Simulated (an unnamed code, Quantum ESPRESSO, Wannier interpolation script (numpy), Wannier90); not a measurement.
# MnRh: anisotropy of the anomalous Hall effect, part 2 of 2

The moments of MnRh are set along different axes. Does the Hall vector follow them, and does its size change?

unnamed code; PBE, plane waves, spinors with spin–orbit coupling; Wannier interpolation.

So far. Step 4 (Sums over the zone): On the meshes from coarse to fine the spin Hall component z:xy at 300 K reads 253, 344 and 357 (hbar/e) S/cm. The last step changes it by about 4 %. Step 5 (The state with spin–orbit coupling, the unnamed code): The run ends ferromagnetic, in the typed pattern.

## 7. Berry-phase sums

Level of this step: Wannier interpolation of PBE plane-wave DFT on spinors with spin-orbit coupling, norm-conserving fully relativistic potentials; rigid bands, intrinsic parts; majority spin along the axis (Wannier interpolation script (numpy)).

The script again builds its own model from the overlaps and sums it.

berry.in

```
seed = w
model = projections
fermi_energy = 18.39176
temperature = 300
threads = 2
electrons = 16
moments = 1.916 1.916 1.916  0.273 0.273 0.273
meshes = 15 15 15  35 35 35  50 50 50
reduce_mesh = true
outer_window = 10.52 60.67
frozen_window = 10.52 21.39
subspace_iterations = 15
spread_steps = 150
start = atomic
l_leaves_out = 2 5  # p shells of the metals
broadening = 0.1
plane = -0.5 -0.0 -0.5  1 0 0  0 0 1
plane_points = 61
node_window = 0.2
node_mesh = 14
tight_binding_limit = true
bands_file = bands.tsv
path = 0 0 0  0 0.5 0  0.5 0.5 0  0 0 0  0.5 0.5 0.5  0 0.5 0
check_window = 1.5
```

Command:

```
python berry.py berry.in
```

Output:

```text
Wannier interpolation of Berry-phase quantities

 bands 84, functions 36, k-points 125 (5 5 5), neighbours 6
 states in the outer window: 63 to 67; frozen: 20 to 23
 subspace: Omega_I = 25.4426 A^2 after 15 iterations; least singular value of the projections 5.69e-02; spread descent 49 steps; share on the trial orbitals 0.9891
 total spread 41.2585 A^2
   n      centre (A)                     spread (A^2)
   1    0.0000    0.0000    0.0000     1.4529
   2    0.0000    0.0000    0.0000     1.4411
   3    0.0000    0.0000    0.0000     1.7438
   4    0.0000    0.0000    0.0000     1.7972
   5    0.0000    0.0000    0.0000     1.7438
   6    0.0000    0.0000    0.0000     1.7973
[...]
sums are averaged over 12 operations of the point group (6 with time reversal)
 Fermi level of the model for 16 electrons at 300 K: 18.4604 eV (+69 meV from the typed one)

 bands on the path within 1.5 eV of the Fermi level: miss against the run's own, r.m.s. 17.3 meV, largest 91 meV (1173 levels)
 model ready after 16 s

 anomalous Hall conductivity at the Fermi level (S/cm)
   mesh            T = 0: yz          zx          xy    |  T: yz          zx          xy       seconds   points summed
   15   15   15       -466.8      -466.8      -466.8  |      -284.6      -284.6      -284.6       4.6      3375
   35   35   35       -150.3      -150.3      -150.3  |      -241.7      -241.7      -241.7       7.1      5500
   50   50   50       -357.5      -357.5      -357.5  |      -354.7      -354.7      -354.7      18.4     14500
 mesh 15 15 15: spin Hall z:xy x:yz y:zx     331.6     331.6     331.6; orbital    2029.9    2029.9    2029.9; Nernst  -1.137  -1.137  -1.137
 mesh 35 35 35: spin Hall z:xy x:yz y:zx     486.2     486.2     486.2; orbital    1939.5    1939.5    1939.5; Nernst   0.880   0.880   0.880
 mesh 50 50 50: spin Hall z:xy x:yz y:zx     516.7     516.7     516.7; orbital    2045.8    2045.8    2045.8; Nernst  -0.849  -0.849  -0.849
 without the off-diagonal position elements, mesh 35 35 35, at T:      -237.3      -237.3      -237.3
 largest part removed by the averaging on the shifted mesh 15 15 15 (noise of model and mesh): ahc 173, shc 133, ohc 157

 at the Fermi level, T = 300 K: states below 16.001, density of states 1.582 /eV a cell
 anomalous Nernst conductivity yz zx xy (A/(m K)):    -0.849    -0.849    -0.849
 plasma energies xx yy zz (eV):    5.694    5.694    5.694
 spin moment of the model (muB):    2.378    2.378    2.378
 orbital moment about the atoms (muB):   0.0175   0.0175   0.0175
 spin Hall conductivity ((hbar/e) S/cm); rows current, columns field
   x         0.0      -92.1       92.1
            45.8      -11.8      516.7
           -45.8     -516.7       11.8
   y        11.8      -45.8     -516.7
            92.1        0.0      -92.1
           516.7       45.8      -11.8
   z       -11.8      516.7       45.8
          -516.7       11.8      -45.8
           -92.1       92.1        0.0
 orbital (atom-centred) Hall conductivity ((hbar/e) S/cm); rows current, columns field
   x         0.0       -7.5        7.5
           -43.0       -7.2     2045.8
            43.0    -2045.8        7.2
   y         7.2       43.0    -2045.8
             7.5        0.0       -7.5
          2045.8      -43.0       -7.2
   z        -7.2     2045.8      -43.0
         -2045.8        7.2       43.0
            -7.5        7.5        0.0
[...]
curvature map on 61 x 61 points: largest |Omega| x y z (A^2)     5078.7       43.1     5066.2

 touching points of neighbouring bands within 0.2 eV: 17 found (18 s; the search isn't exhaustive)
    k (fractional)              lower band  E-EF (eV)  Chern number
   0.0260   0.0270   0.0260       15       0.191 line or unresolved
  -0.1634  -0.3730  -0.1634       16      -0.173 line or unresolved
  -0.3730  -0.1634  -0.1634       16      -0.173 line or unresolved
  -0.1634  -0.1634  -0.3730       16      -0.173 line or unresolved
  -0.3725   0.1639   0.1639       16      -0.173 line or unresolved
   0.1639  -0.3725   0.1639       16      -0.173 line or unresolved
   0.1638   0.1638  -0.3725       16      -0.173 line or unresolved
  -0.1638  -0.1638   0.3725       16      -0.173 line or unresolved
  -0.1639   0.3725  -0.1639       16      -0.173 line or unresolved
   0.3725  -0.1639  -0.1639       16      -0.173 line or unresolved
  -0.0270  -0.0260  -0.0260       15       0.191 line or unresolved
  -0.2523  -0.0020   0.4604       16       0.095 line or unresolved
  -0.0020  -0.2523   0.4604       16       0.095 line or unresolved
  -0.2521   0.4604  -0.0020       16       0.095 line or unresolved
   0.4604  -0.2521  -0.0020       16       0.095 line or unresolved
  -0.0020   0.4604  -0.2521       16       0.095       -1
   0.4604  -0.0020  -0.2521       16       0.095       -1

 done after 75 s
```

Wall time 76 s (2 threads of Arm Neoverse V2, shared host); peak memory 0.57 GiB.

Counting electrons on the dense mesh moves the Fermi energy by +69 meV from the typed one; the mesh and smearing of the self-consistent run and the miss of the model all enter. All sums of the script use the moved value.

The model follows the run's bands within 1.5 eV of the Fermi energy to 17 meV r.m.s. and 91 meV at worst, inside the 50 and 400 meV that were set as limits.

On the meshes from coarse to fine the Hall conductivity along the spin axis at 300 K reads -493, -419 and -614 S/cm. The last step changes it by about 32 %, so the sum is not converged.

T = 300 K, mesh [50, 50, 50]. The anomalous Hall conductivity, yz = zx = xy by shift of the Fermi energy, zero at the neutral filling:

shift of the Fermi energy (eV), anomalous Hall conductivity, yz = zx = xy (S/cm) and a bar from the least value:
```
    -1.50        902 ##########################
    -1.35       1173 ##############################
    -1.20        424 ####################
    -1.05       -242 ###########
    -0.95      -1008 
    -0.80       -241 ###########
    -0.65        -11 ##############
    -0.50        -34 #############
    -0.35       -290 ##########
    -0.20       -235 ###########
    -0.05       -426 ########
     0.00       -355 #########
     0.05       -302 ##########
     0.20       -652 #####
     0.35       -255 ##########
     0.50       -471 #######
     0.65       -261 ##########
     0.80       -357 #########
     0.95        -67 #############
     1.05       -350 #########
     1.20       -310 ##########
     1.35       -324 #########
     1.50         61 ###############
```

## 8. Side by side

```tsv
run	Hall conductivity along the spin axis (S/cm)	miss along the path near the Fermi energy, r.m.s. (eV)	Hall vector (S/cm)
spin along (0.00, 0.00, 1.00)	-579	0.0178	(0, 0, -579)
spin along (0.58, 0.58, 0.58)	-614	0.0173	(-355, -355, -355)
```

## 9. Outcome

```
Hall conductivity along the spin axis, spin along (0.00, 0.00, 1.00) : -579 S/cm, in doubt
Hall conductivity along the spin axis, spin along (0.58, 0.58, 0.58) : -614 S/cm, in doubt
```

**Reading.** The part along the spin axis is -579 and -614 S/cm for the axes in turn; the spread, 35, is no larger than the last mesh step of the sums (196), so no anisotropy is resolved. In doubt for spin along (0.00, 0.00, 1.00): the Hall value (not converged in the mesh). In doubt for spin along (0.58, 0.58, 0.58): the Hall value (not converged in the mesh). The key l_leaves_out is set in some of the runs alone, so the orbital Hall values in their logs rest on different operators. The free energies of the axes agree within 0.05 meV a cell, too close to name an easy axis. Only the intrinsic part is computed; wherever there are carriers, scattering adds side-jump and skew parts of either sign. The typed magnetic state was kept; it was not shown to be the lowest, and a real sample may order otherwise.

[Logs and program files are shortened in this print: banners, set-up blocks, solver, clock and traceback lines can be left out without a mark of their own.]

[Logs are printed without paths, hosts, clocks, repeated set-up lines and the standing remarks that a program may print on its own settings, such as how far it seeks lower states.]

[Hosts, paths, dates, database ids (printed as entryN), source tags and the programs' standing remarks are cut or masked in the printed files.]

[Where a cell is said to come from a database of computed structures, the database is the Materials Project.]

[Lattice constants of own cells that a recipe calls measured were typed without a cited source.]

[This study's Quantum ESPRESSO runs used version 7.5.]
